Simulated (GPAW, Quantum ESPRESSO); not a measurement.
Consider InTe (Fm-3m).

```cif
data_structure
_symmetry_space_group_name_H-M 'P 1'
_symmetry_Int_Tables_number 1
_cell_length_a 4.3558
_cell_length_b 4.3558
_cell_length_c 4.3558
_cell_angle_alpha 60.000
_cell_angle_beta 60.000
_cell_angle_gamma 60.000
_cell_volume 58.44
loop_
_atom_site_label
_atom_site_type_symbol
_atom_site_fract_x
_atom_site_fract_y
_atom_site_fract_z
_atom_site_occupancy
Te1 Te 0.50000 0.50000 0.50000 1
In2 In 0.00000 0.00000 0.00000 1
```

Absorber: atom 2, with 6 Te at 3.08 Å (octahedral, site symmetry m-3m). Method: Quantum ESPRESSO XSpectra, LDA, excited-electron core hole (neutral cell), 8-atom cell with 6.2 Å between holes, 4×4×4 k points, dipole transitions, Lorentzian half width 3.96 eV.

**Question.** Predict the near-edge structure at the In K edge.

Main maxima up to 30 eV above the zero (height): 3.3 eV (1.22) and 24.7 eV (1.00). A K edge sees empty p states on the absorber. 

The In K spectrum (energy from the energy zero of the input (xe0, at the border of filled and empty states); intensity scaled to a mean of 1 over the first 20 eV; the points at xe0, where the cut of filled states can leave a spike, are interpolated):

```csv
E (eV),intensity
-2.0,0.61
-1.5,0.68
-1.0,0.74
-0.5,0.80
0.0,0.87
0.5,0.93
1.0,1.00
1.5,1.06
2.0,1.13
2.5,1.16
3.0,1.19
3.5,1.22
4.0,1.21
4.5,1.21
5.0,1.20
5.5,1.17
6.0,1.15
6.5,1.12
7.0,1.08
7.5,1.05
8.0,1.03
8.5,1.00
9.0,0.98
9.5,0.97
10.0,0.96
10.5,0.95
11.0,0.94
11.5,0.93
12.0,0.92
12.5,0.91
13.0,0.91
13.5,0.90
14.0,0.90
14.5,0.90
15.0,0.90
15.5,0.90
16.0,0.90
16.5,0.90
17.0,0.90
17.5,0.90
18.0,0.89
18.5,0.90
19.0,0.90
19.5,0.91
20.0,0.91
20.5,0.92
21.0,0.93
21.5,0.95
22.0,0.96
22.5,0.97
23.0,0.98
23.5,0.99
24.0,0.99
24.5,1.00
25.0,1.00
25.5,1.00
26.0,1.00
26.5,0.99
27.0,0.98
27.5,0.97
28.0,0.96
28.5,0.94
29.0,0.93
29.5,0.92
30.0,0.91
30.5,0.90
31.0,0.89
31.5,0.88
32.0,0.87
```

XSpectra leaves a spike where filled states are cut (about half a line width round xe0); it is interpolated away in tables and plots. The primitive cell holds an odd number of electrons, so a spin-paired run has to come out metallic; that is right for a metal, but some such compounds are magnetic or distorted insulators. The holes are only 6.2 Å apart, so the shape is probably not converged with cell size; no larger cell was run here. The structure is a published determination, not relaxed.

Run times and hardware (LDA, InTe, cutoff 41 Ry), all on 4 MPI ranks of Arm Neoverse V2, shared host:

| program | run | atoms | k-mesh | core hole | wall time |
| --- | --- | --- | --- | --- | --- |
| Quantum ESPRESSO's pw.x | SCF | 2 | 8×8×8 | – | 4.1 s |
| Quantum ESPRESSO's pw.x | SCF | 8 | 4×4×4 | XCH | 24 s |
| Quantum ESPRESSO's xspectra.x | absorption spectrum | 8 | 4×4×4 | XCH | 12 s |

Each time is that of one step. Some steps read the files of earlier runs, which need not all be listed here.

[Banner, clock and machine lines of the logs are left out without a mark of their own.]

[Logs are printed without paths, hosts, clocks, repeated set-up lines and the standing remarks that a program may print on its own settings, such as how far it seeks lower states.]

[Hosts, paths, dates, database ids (printed as entryN), source tags and the programs' standing remarks are cut or masked in the printed files.]

[Lists of maxima count a maximum above −3 eV only where it reaches 4 % of the highest in the window and stands out from its surroundings by 2 % of it (1.5 % where it reaches 55 %); shoulders and weaker maxima are passed over, and of the rest the first, up to two pre-edge ones and the few strongest are named.]

[This study's Quantum ESPRESSO runs used version 7.5.]
